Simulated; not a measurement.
# NiSe2 (model structure): convergence and level of theory in optics

Aim: to see which settings the spectrum of NiSe2 (model structure) depends on, and what each costs. The structure is a model built here, which may or may not match a known phase.

Calculated with an electronic-structure code; DFT, PBE, plane-wave PAW, default files, scalar-relativistic, independent-particle optical response without local fields.

Report form: the programs' logs are mostly left out.

### Step 1. The structure

The cell holds 3 atoms: 2 Se and 1 Ni. Its edges and angles: a = 3.617 Å, b = 3.617 Å, c = 28.717 Å, α = 90.0°, β = 90.0°, γ = 120.0°. All Pt replaced by Ni in a single layer of PtSe2. Vacuum lies along c. The height across the vacuum is the one that the program set for its solve, not the one typed.

### Step 2. Relaxation

The structure was built or cut out here, so it is relaxed before any spectrum is computed.

This step: DFT, PBE, plane-wave PAW, default files, scalar-relativistic, relaxation.

Input file input.yaml:

```yaml
crystal:
  lattice:
    - [3.61703404, 0.0, 0.0]
    - [-1.80851702, 3.13244336, 0.0]
    - [0.0, 0.0, 18.531]
  atoms:
    - { symbol: Se, position: [0.0, 0.0, 0.56632942] }
    - { symbol: Se, position: [0.66666667, 0.33333333, 0.43367058] }
    - { symbol: Ni, position: [0.33333333, 0.66666667, 0.5], spin: 1.0 }
  periodic: [true, true, false]
magnetization:
  spin_polarized: true
kpoints:
  mp_grid: { grid: [9, 9, 1] }
scf:
  occupations: { method: fermi_dirac, width: 0.05 }
hamiltonian:
  xc: pbe
  pseudopotentials: { kind: paw }
output:
  forces: true
  stress: true
relax:
  f_tol: 0.02
  max_steps: 50
  cell: {}
```

On the command line:

```
$ dft run input.yaml --threads 4 --pin off --max-ram 8192MiB --backend cpu --events-out ev --progress --plain --runs-dir out
```

The job ended after 23 s (4 threads of Arm Neoverse V2, shared host; peak memory 0.78 GiB; 87 s of CPU time).

With the open boundary the program solves in a cell lengthened to 28.7 Å along the normal; volumes below are of that cell.

Relaxation path:

| step | energy less that of the first step (eV) | largest force component (eV/Å) | volume (Å³) |
| --- | --- | --- | --- |
| 1 | 0.0000 | 0.2210 | 325.36 |
| 2 | -0.0305 | 0.0827 | 316.27 |
| 3 | -0.0356 | 0.0074 | 310.39 |
| 4 | -0.0357 | 0.0018 | 310.78 |
| 5* | -0.0353 | 0.0017 | 310.78 |

Relaxation steps marked * repeat the geometry before them on a plane-wave basis chosen anew for their cell, so energy and pressure can jump there.

Forces are held to the 12 operations that the run works with; a distortion that breaks them can't arise in this run.

| cell as run | before | after | change |
| --- | --- | --- | --- |
| a (Å) | 3.617 | 3.535 | -2.3 % |
| b (Å) | 3.617 | 3.535 | -2.3 % |

The atoms that moved most (Å, along periodic axes as changes of fractional coordinates times the final cell, across vacuum about the mean position):

| atom | dx | dy | dz | length |
| --- | --- | --- | --- | --- |
| Se1 | 0.000 | 0.000 | 0.015 | 0.015 |
| Se2 | 0.000 | 0.000 | -0.015 | 0.015 |

The relaxed structure:

```
Se Ni
1.0
     3.53503    0.00000    0.00000
    -1.76751    3.06142    0.00000
     0.00000    0.00000   28.71660
Se Ni
2 1
Direct
  0.00000 0.00000 0.36598
  0.66667 0.33333 0.27933
  0.33333 0.66667 0.32265
```

The relaxation ends with a largest force component of 0.0017 eV/Å. The starting moments have collapsed: the run ends non-magnetic.

### Step 3. Spectrum

The spectrum is a sum over vertical transitions between filled and empty bands at the fixed density, so many empty bands are needed.

This step: DFT, PBE, plane-wave PAW, default files, scalar-relativistic, independent-particle optical response without local fields.

Input file input.yaml:

```yaml
crystal:
  lattice:
    - [3.5350271933, 0.0, 0.0]
    - [-1.7675135966, 3.0614233524, 0.0]
    - [0.0, 0.0, 17.49]
  atoms:
    - { symbol: Se, position: [0.0, 0.0, 0.571130099] }
    - { symbol: Se, position: [0.6666666667, 0.3333333333, 0.428869901] }
    - { symbol: Ni, position: [0.3333333333, 0.6666666667, 0.5] }
kpoints:
  mp_grid: { grid: [9, 9, 1] }
scf:
  occupations: { method: gaussian, width: 0.02 }
hamiltonian:
  xc: pbe
  pseudopotentials: { kind: paw }
output:
  optics:
    e_range: [0, 12]
    de: 0.05
    sigma: 0.1
    nscf_kmesh: { grid: [15, 15, 1] }
    bands: { spectra_wanted_up_to: 12 }
```

It took 27 s on 4 threads; peak memory 1.1 GiB; 1.7 min of CPU time.

This step gave:

| Quantity | Value |
| --- | --- |
| static polarisability along x | 19.89 Å |
| onset (0.5 % absorbance, or the direct gap if higher) | 0.6383 eV |
| strongest absorbance peak | 1.093 eV |
| peak absorbance | 18.59 % |
| least direct gap on the mesh | 0.6383 eV |
| bands summed | 56 |
| spectra valid up to | 18.24 eV |
| program's estimate of the k-sum error in Im epsilon | 0.06 % |
| electrons in the f-sum | 15.89 |

Table of absorbance of the free sheet, E ∥ x or y by photon energy; read off at these points:

| photon energy (eV) | absorbance of the free sheet, E ∥ x or y (%) |
| --- | --- |
| 0.250 | 0 |
| 0.500 | 0.238 |
| 0.750 | 10.5 |
| 1.000 | 16.9 |
| 1.100 | 18.6 |
| 1.250 | 14.7 |
| 1.500 | 11.5 |
| 1.750 | 8.60 |
| 2.000 | 7.82 |
| 2.250 | 7.78 |
| 2.500 | 7.69 |
| 2.750 | 10.5 |
| 2.850 | 11.4 |
| 3.000 | 10.2 |
| 3.250 | 6.76 |
| 3.500 | 7.83 |
| 3.600 | 8.58 |
| 3.750 | 5.49 |
| 4.000 | 2.97 |
| 4.250 | 4.30 |
| 4.500 | 3.27 |
| 4.750 | 4.21 |
| 5.000 | 5.58 |
| 5.250 | 4.94 |
| 5.500 | 4.05 |
| 5.750 | 4.97 |
| 6.000 | 4.37 |
| 6.250 | 8.10 |
| 6.500 | 9.97 |
| 6.750 | 9.24 |
| 7.000 | 10.8 |
| 7.250 | 11.5 |
| 7.350 | 11.8 |
| 7.500 | 10.1 |
| 7.750 | 9.67 |
| 8.000 | 8.45 |
| 8.250 | 7.26 |
| 8.500 | 7.34 |
| 8.750 | 8.45 |
| 9.000 | 8.25 |
| 9.250 | 9.36 |
| 9.500 | 8.57 |
| 9.750 | 9.83 |
| 10.000 | 11.3 |
| 10.250 | 12.9 |
| 10.500 | 10.4 |
| 10.750 | 10.1 |
| 11.000 | 10.8 |
| 11.250 | 10.1 |
| 11.500 | 10.8 |
| 11.750 | 11.1 |
| 12.000 | 9.05 |

### Step 4. Sum at the mesh points, 15×15×1

How good is the plain sum over mesh points?

input.yaml: that of step 3 with these lines changed.

```diff
@@ -22,2 +22,3 @@
     nscf_kmesh: { grid: [15, 15, 1] }
+    kdotp_interpolation: "off"
     bands: { spectra_wanted_up_to: 12 }
```

It took 13 s on 4 threads; peak memory 0.69 GiB.

This step gave:

- static polarisability along x: 21.10 Å
- spectra valid up to: 18.45 eV
- electrons in the f-sum: 15.91

The sum runs over mesh points 0.14 Å⁻¹ apart with no interpolation, so peaks are partly noise of the mesh and static values carry its error.

The absorbance of the free sheet has structure finer than the step of the table below, so its rows give means over 0.25 eV, whole bins alone (the curve runs from 0 to 12 eV). Peaks (eV: height): base run 1.100: 18.6, 2.850: 11.4, 4.900: 5.96, 7.350: 11.8, 10.250: 12.9; sum at the mesh points, 15×15×1 1.100: 18.5, 2.800: 12.9, 6.550: 13.3, 7.100: 12.7, 7.800: 12.0, 9.850: 13.2, 11.150: 12.0.

The runs together. Table of absorbance of the free sheet by photon energy; means over each step:

| photon energy (eV) | base run (%) | sum at the mesh points, 15×15×1 (%) |
| --- | --- | --- |
| 0.25 | 1.8e-4 | 0.00113 |
| 0.50 | 1.00 | 2.33 |
| 0.75 | 10.1 | 10.6 |
| 1.00 | 16.7 | 16.0 |
| 1.25 | 14.8 | 14.6 |
| 1.50 | 11.5 | 11.9 |
| 1.75 | 9.00 | 8.70 |
| 2.00 | 7.98 | 8.11 |
| 2.25 | 7.87 | 7.77 |
| 2.50 | 7.86 | 7.99 |
| 2.75 | 10.4 | 10.8 |
| 3.00 | 10.2 | 9.41 |
| 3.25 | 7.31 | 7.77 |
| 3.50 | 7.87 | 7.67 |
| 3.75 | 5.69 | 5.72 |
| 4.00 | 3.10 | 3.15 |
| 4.25 | 4.14 | 4.06 |
| 4.50 | 3.40 | 3.50 |
| 4.75 | 4.27 | 4.17 |
| 5.00 | 5.67 | 5.88 |
| 5.25 | 4.85 | 4.67 |
| 5.50 | 4.34 | 4.24 |
| 5.75 | 4.81 | 4.93 |
| 6.00 | 4.52 | 4.76 |
| 6.25 | 7.86 | 7.29 |
| 6.50 | 9.74 | 10.5 |
| 6.75 | 9.57 | 8.99 |
| 7.00 | 10.7 | 10.6 |
| 7.25 | 11.5 | 12.0 |
| 7.50 | 10.4 | 9.66 |
| 7.75 | 9.65 | 10.3 |
| 8.00 | 8.48 | 7.58 |
| 8.25 | 7.30 | 7.70 |
| 8.50 | 7.42 | 7.44 |
| 8.75 | 8.39 | 7.59 |
| 9.00 | 8.29 | 9.52 |
| 9.25 | 8.98 | 8.87 |
| 9.50 | 8.85 | 7.86 |
| 9.75 | 10.0 | 10.2 |
| 10.00 | 11.4 | 12.0 |
| 10.25 | 12.4 | 11.9 |
| 10.50 | 10.7 | 11.5 |
| 10.75 | 10.2 | 9.32 |
| 11.00 | 10.7 | 10.6 |
| 11.25 | 10.4 | 11.0 |
| 11.50 | 10.8 | 10.5 |
| 11.75 | 10.7 | 10.7 |

The static polarisability goes from 19.9 to 21.1 Å and the least direct gap stays at 0.638 eV, in 49 % of the base run's time.

### Step 5. Spin-orbit coupling

Does spin-orbit coupling matter here? It needs spinor wave functions, so it costs several times more.

This step: DFT, PBE, plane-wave PAW, default files, with spin-orbit coupling, independent-particle optical response without local fields.

input.yaml: that of step 4 with these lines changed.

```diff
@@ -15,3 +15,6 @@
   xc: pbe
-  pseudopotentials: { kind: paw }
+  pseudopotentials: { kind: paw_fr }
+magnetization:
+  noncollinear: true
+  spin_orbit: true
 output:
@@ -22,3 +25,2 @@
     nscf_kmesh: { grid: [15, 15, 1] }
-    kdotp_interpolation: "off"
     bands: { spectra_wanted_up_to: 12 }
```

Elapsed: 5.5 min, on 4 threads; peak memory 1.9 GiB; 16 min of CPU time.

Numbers from this step:

```
static polarisability along x                         : 20.16 Å
onset (0.5 % absorbance, or the direct gap if higher) : 0.5971 eV
peak absorbance                                       : 19.09 %
least direct gap on the mesh                          : 0.5971 eV
bands summed                                          : 111
spectra valid up to                                   : 18.22 eV
electrons in the f-sum                                : 15.85
```

The gap is nearly closed at this step, so fixed occupations are doubtful.

The runs together. The absorbance of the free sheet by photon energy; read off at these points:

| photon energy (eV) | base run (%) | spin-orbit coupling (%) |
| --- | --- | --- |
| 0.250 | 0 | 0 |
| 0.500 | 0.238 | 0.710 |
| 0.750 | 10.5 | 9.58 |
| 1.000 | 16.9 | 17.1 |
| 1.100 | 18.6 | 19.1 |
| 1.250 | 14.7 | 15.5 |
| 1.500 | 11.5 | 10.0 |
| 1.750 | 8.60 | 9.24 |
| 2.000 | 7.82 | 7.80 |
| 2.250 | 7.78 | 8.01 |
| 2.500 | 7.69 | 7.92 |
| 2.750 | 10.5 | 10.7 |
| 2.850 | 11.4 | 11.1 |
| 3.000 | 10.2 | 10.2 |
| 3.250 | 6.76 | 6.47 |
| 3.500 | 7.83 | 7.76 |
| 3.600 | 8.58 | 8.37 |
| 3.750 | 5.49 | 5.52 |
| 4.000 | 2.97 | 3.30 |
| 4.250 | 4.30 | 4.24 |
| 4.500 | 3.27 | 3.34 |
| 4.750 | 4.21 | 3.76 |
| 5.000 | 5.58 | 5.68 |
| 5.250 | 4.94 | 5.09 |
| 5.500 | 4.05 | 3.76 |
| 5.750 | 4.97 | 5.12 |
| 6.000 | 4.37 | 5.15 |
| 6.250 | 8.10 | 8.15 |
| 6.500 | 9.97 | 9.54 |
| 6.750 | 9.24 | 9.29 |
| 7.000 | 10.8 | 10.5 |
| 7.250 | 11.5 | 11.7 |
| 7.350 | 11.8 | 11.5 |
| 7.500 | 10.1 | 9.89 |
| 7.750 | 9.67 | 9.19 |
| 8.000 | 8.45 | 8.78 |
| 8.250 | 7.26 | 7.26 |
| 8.500 | 7.34 | 7.35 |
| 8.750 | 8.45 | 8.76 |
| 9.000 | 8.25 | 8.13 |
| 9.250 | 9.36 | 9.27 |
| 9.500 | 8.57 | 8.74 |
| 9.750 | 9.83 | 9.75 |
| 10.000 | 11.3 | 11.4 |
| 10.200 | 12.8 | 12.4 |
| 10.250 | 12.9 | 12.3 |
| 10.500 | 10.4 | 10.8 |
| 10.750 | 10.1 | 10.7 |
| 11.000 | 10.8 | 10.5 |
| 11.250 | 10.1 | 10.3 |
| 11.500 | 10.8 | 10.5 |
| 11.750 | 11.1 | 10.9 |
| 12.000 | 9.05 | 9.12 |

The static polarisability goes from 19.9 to 20.2 Å, the least direct gap goes from 0.638 to 0.597 eV, the onset goes from 0.638 to 0.597 eV and the strongest peak stays at 1.09 eV, at 12 times the base run's time.

### Step 6. A changed input

In this try the input is made faulty on purpose, to show what that does.

This step: DFT, PBE, plane-wave PAW, default files, scalar-relativistic, independent-particle optical response without local fields.

input.yaml: that of step 5 with these lines changed.

```diff
@@ -13,8 +13,6 @@
   occupations: { method: gaussian, width: 0.02 }
+  max_iter: 60
 hamiltonian:
   xc: pbe
-  pseudopotentials: { kind: paw_fr }
-magnetization:
-  noncollinear: true
-  spin_orbit: true
+  pseudopotentials: { kind: paw }
 output:
@@ -26 +24,2 @@
     bands: { spectra_wanted_up_to: 12 }
+    scheme: voigt
```

It took 0.02 s on 4 threads; peak memory 0.022 GiB.

The run ended with an error.

The program's message: “Error: YAML parse error: error: line 25 column 5: unknown variant `voigt`, expected one of fermi_dirac, gaussian, methfessel_paxton”

The change that led to it: output.optics.scheme = "voigt".

The base run's input doesn't have this fault.

### Step 7. Functional r2SCAN

r2SCAN is a meta-GGA; through the kinetic-energy density it tends to open gaps somewhat over a GGA.

This step: DFT, r2SCAN, plane-wave PAW, default files, scalar-relativistic, independent-particle optical response without local fields.

input.yaml: that of step 6 with these lines changed.

```diff
@@ -13,5 +13,4 @@
   occupations: { method: gaussian, width: 0.02 }
-  max_iter: 60
 hamiltonian:
-  xc: pbe
+  xc: r2scan
   pseudopotentials: { kind: paw }
@@ -24,2 +23 @@
     bands: { spectra_wanted_up_to: 12 }
-    scheme: voigt
```

Run time: 60 s. Hardware: 4 threads; peak memory 1.3 GiB.

Numbers from this step:

| Quantity | Value |
| --- | --- |
| static polarisability along x | 15.39 Å |
| onset (0.5 % absorbance, or the direct gap if higher) | 0.7651 eV |
| strongest absorbance peak | 1.263 eV |
| peak absorbance | 17.54 % |
| least direct gap on the mesh | 0.7651 eV |
| bands summed | 54 |
| spectra valid up to | 18.42 eV |
| electrons in the f-sum | 16.43 |

The absorbance of the free sheet has structure finer than the step of the table below, so its rows give means over 0.25 eV, whole bins alone (the curve runs from 0 to 12 eV). Peaks (eV: height): base run 1.100: 18.6, 2.850: 11.4, 4.900: 5.96, 7.350: 11.8, 10.250: 12.9; functional r2SCAN 1.250: 17.5, 3.150: 11.4, 3.850: 10.5, 4.500: 4.97, 5.100: 6.44, 7.900: 12.5, 10.950: 13.4.

The runs together. Absorbance of the free sheet against photon energy; means over each step:

| photon energy (eV) | base run (%) | functional r2SCAN (%) |
| --- | --- | --- |
| 0.25 | 1.8e-4 | 0 |
| 0.50 | 1.00 | 0.0407 |
| 0.75 | 10.1 | 4.35 |
| 1.00 | 16.7 | 12.0 |
| 1.25 | 14.8 | 16.8 |
| 1.50 | 11.5 | 13.1 |
| 1.75 | 9.00 | 11.8 |
| 2.00 | 7.98 | 8.58 |
| 2.25 | 7.87 | 7.60 |
| 2.50 | 7.86 | 8.62 |
| 2.75 | 10.4 | 7.42 |
| 3.00 | 10.2 | 9.60 |
| 3.25 | 7.31 | 9.60 |
| 3.50 | 7.87 | 6.69 |
| 3.75 | 5.69 | 8.75 |
| 4.00 | 3.10 | 6.04 |
| 4.25 | 4.14 | 3.11 |
| 4.50 | 3.40 | 4.58 |
| 4.75 | 4.27 | 2.89 |
| 5.00 | 5.67 | 4.51 |
| 5.25 | 4.85 | 5.92 |
| 5.50 | 4.34 | 5.07 |
| 5.75 | 4.81 | 3.97 |
| 6.00 | 4.52 | 4.20 |
| 6.25 | 7.86 | 2.20 |
| 6.50 | 9.74 | 2.38 |
| 6.75 | 9.57 | 5.42 |
| 7.00 | 10.7 | 9.79 |
| 7.25 | 11.5 | 10.5 |
| 7.50 | 10.4 | 9.59 |
| 7.75 | 9.65 | 11.1 |
| 8.00 | 8.48 | 11.3 |
| 8.25 | 7.30 | 10.1 |
| 8.50 | 7.42 | 9.71 |
| 8.75 | 8.39 | 8.18 |
| 9.00 | 8.29 | 7.33 |
| 9.25 | 8.98 | 7.07 |
| 9.50 | 8.85 | 8.48 |
| 9.75 | 10.0 | 9.82 |
| 10.00 | 11.4 | 8.99 |
| 10.25 | 12.4 | 8.80 |
| 10.50 | 10.7 | 10.5 |
| 10.75 | 10.2 | 11.7 |
| 11.00 | 10.7 | 12.7 |
| 11.25 | 10.4 | 11.4 |
| 11.50 | 10.8 | 11.8 |
| 11.75 | 10.7 | 10.8 |

The static polarisability goes from 19.9 to 15.4 Å, the least direct gap goes from 0.638 to 0.765 eV, the onset goes from 0.638 to 0.765 eV and the strongest peak goes from 1.09 to 1.26 eV, at 2.2 times the base run's time.

### Step 8. Uniaxial strain, x +2.0 %

Deforming the cell changes overlaps and with them gaps and oscillator strengths.

This step: DFT, PBE, plane-wave PAW, default files, scalar-relativistic, independent-particle optical response without local fields.

input.yaml: that of step 7 with these lines changed.

```diff
@@ -2,4 +2,4 @@
   lattice:
-    - [3.5350271933, 0.0, 0.0]
-    - [-1.7675135966, 3.0614233524, 0.0]
+    - [3.6057277371, 0.0, 0.0]
+    - [-1.8028638686, 3.0614233524, 0.0]
     - [0.0, 0.0, 17.49]
@@ -14,3 +14,3 @@
 hamiltonian:
-  xc: r2scan
+  xc: pbe
   pseudopotentials: { kind: paw }
@@ -21,3 +21,3 @@
     sigma: 0.1
-    nscf_kmesh: { grid: [15, 15, 1] }
+    nscf_kmesh: { grid: [16, 16, 1] }
     bands: { spectra_wanted_up_to: 12 }
```

The job ended after 58 s (4 threads; peak memory 1.6 GiB).

Numbers from this step:

* static polarisability along x: 21.71 Å
* onset (0.5 % absorbance, or the direct gap if higher): 0.6175 eV
* strongest absorbance peak: 1.040 eV
* peak absorbance: 18.47 %
* least direct gap on the mesh: 0.6175 eV
* bands summed: 56
* spectra valid up to: 18.05 eV
* electrons in the f-sum: 15.82

The atoms keep their fractional positions in the strained cell; they aren't relaxed.

The static polarisability goes from 19.9 to 21.7 Å, the least direct gap goes from 0.638 to 0.617 eV, the onset goes from 0.638 to 0.617 eV and the strongest peak goes from 1.09 to 1.04 eV, at 2.2 times the base run's time.

### Step 9. Runs side by side

Missteps, static runs and runs along another axis are left out of this table.

Times are for 4 threads of Arm Neoverse V2, shared host. The series side by side:

| no. | run | static polarisability along x (Å) | least direct gap on the mesh (eV) | time | memory (GiB) |
| --- | --- | --- | --- | --- | --- |
| 1 | spectrum | 19.89 | 0.6383 | 27 s | 1.1 |
| 2 | sum at the mesh points, 15×15×1 (k not converged) | 21.10 | 0.6383 | 13 s | 0.69 |
| 3 | spin-orbit coupling | 20.16 | 0.5971 | 5.5 min | 1.9 |
| 4 | functional r2SCAN | 15.39 | 0.7651 | 60 s | 1.3 |
| 5 | uniaxial strain, x +2.0 % | 21.71 | 0.6175 | 58 s | 1.6 |

### Step 10. Summary of results

```json
{
  "static polarisability along x": "19.9 Å",
  "onset (0.5 % absorbance, or the direct gap if higher)": "0.638 eV",
  "strongest absorbance peak": "1.09 eV",
  "peak absorbance": "18.6 %"
}
```

**Reading.** The static polarisability, missteps apart, moves most in “functional r2SCAN” (-23 %), “uniaxial strain, x +2.0 %” (+9 %) and “sum at the mesh points, 15×15×1” (+6 %). Lines 0.1 eV wide carry a tail of absorption under the direct gap, past the threshold already at 0.52 eV. Across the runs of step 9 the static polarisability along x runs from 15.4 Å (functional r2SCAN) to 21.7 Å (uniaxial strain, x +2.0 %), while the wall time spans a factor of 25. Excitons and phonon-assisted transitions are missing, and so are local fields; PBE gaps are as a rule too small, which pulls the onset down and the polarisability up. In the base run ε includes the program's bounded estimate of what the bands above those summed add. The run has no spin polarisation. A start with parallel moments lost them; other magnetic orders weren't tried. In the base run the cell is 17.5 Å high, and the in-plane polarisability is (ε − 1) times that height over 4π; a run in another cell uses its own height.

[Logs are printed without paths, hosts, clocks, repeated set-up lines and the standing remarks that a program may print on its own settings, such as how far it seeks lower states.]

[Hosts, paths, dates, database ids (printed as entryN), source tags and the programs' standing remarks are cut or masked in the printed files.]
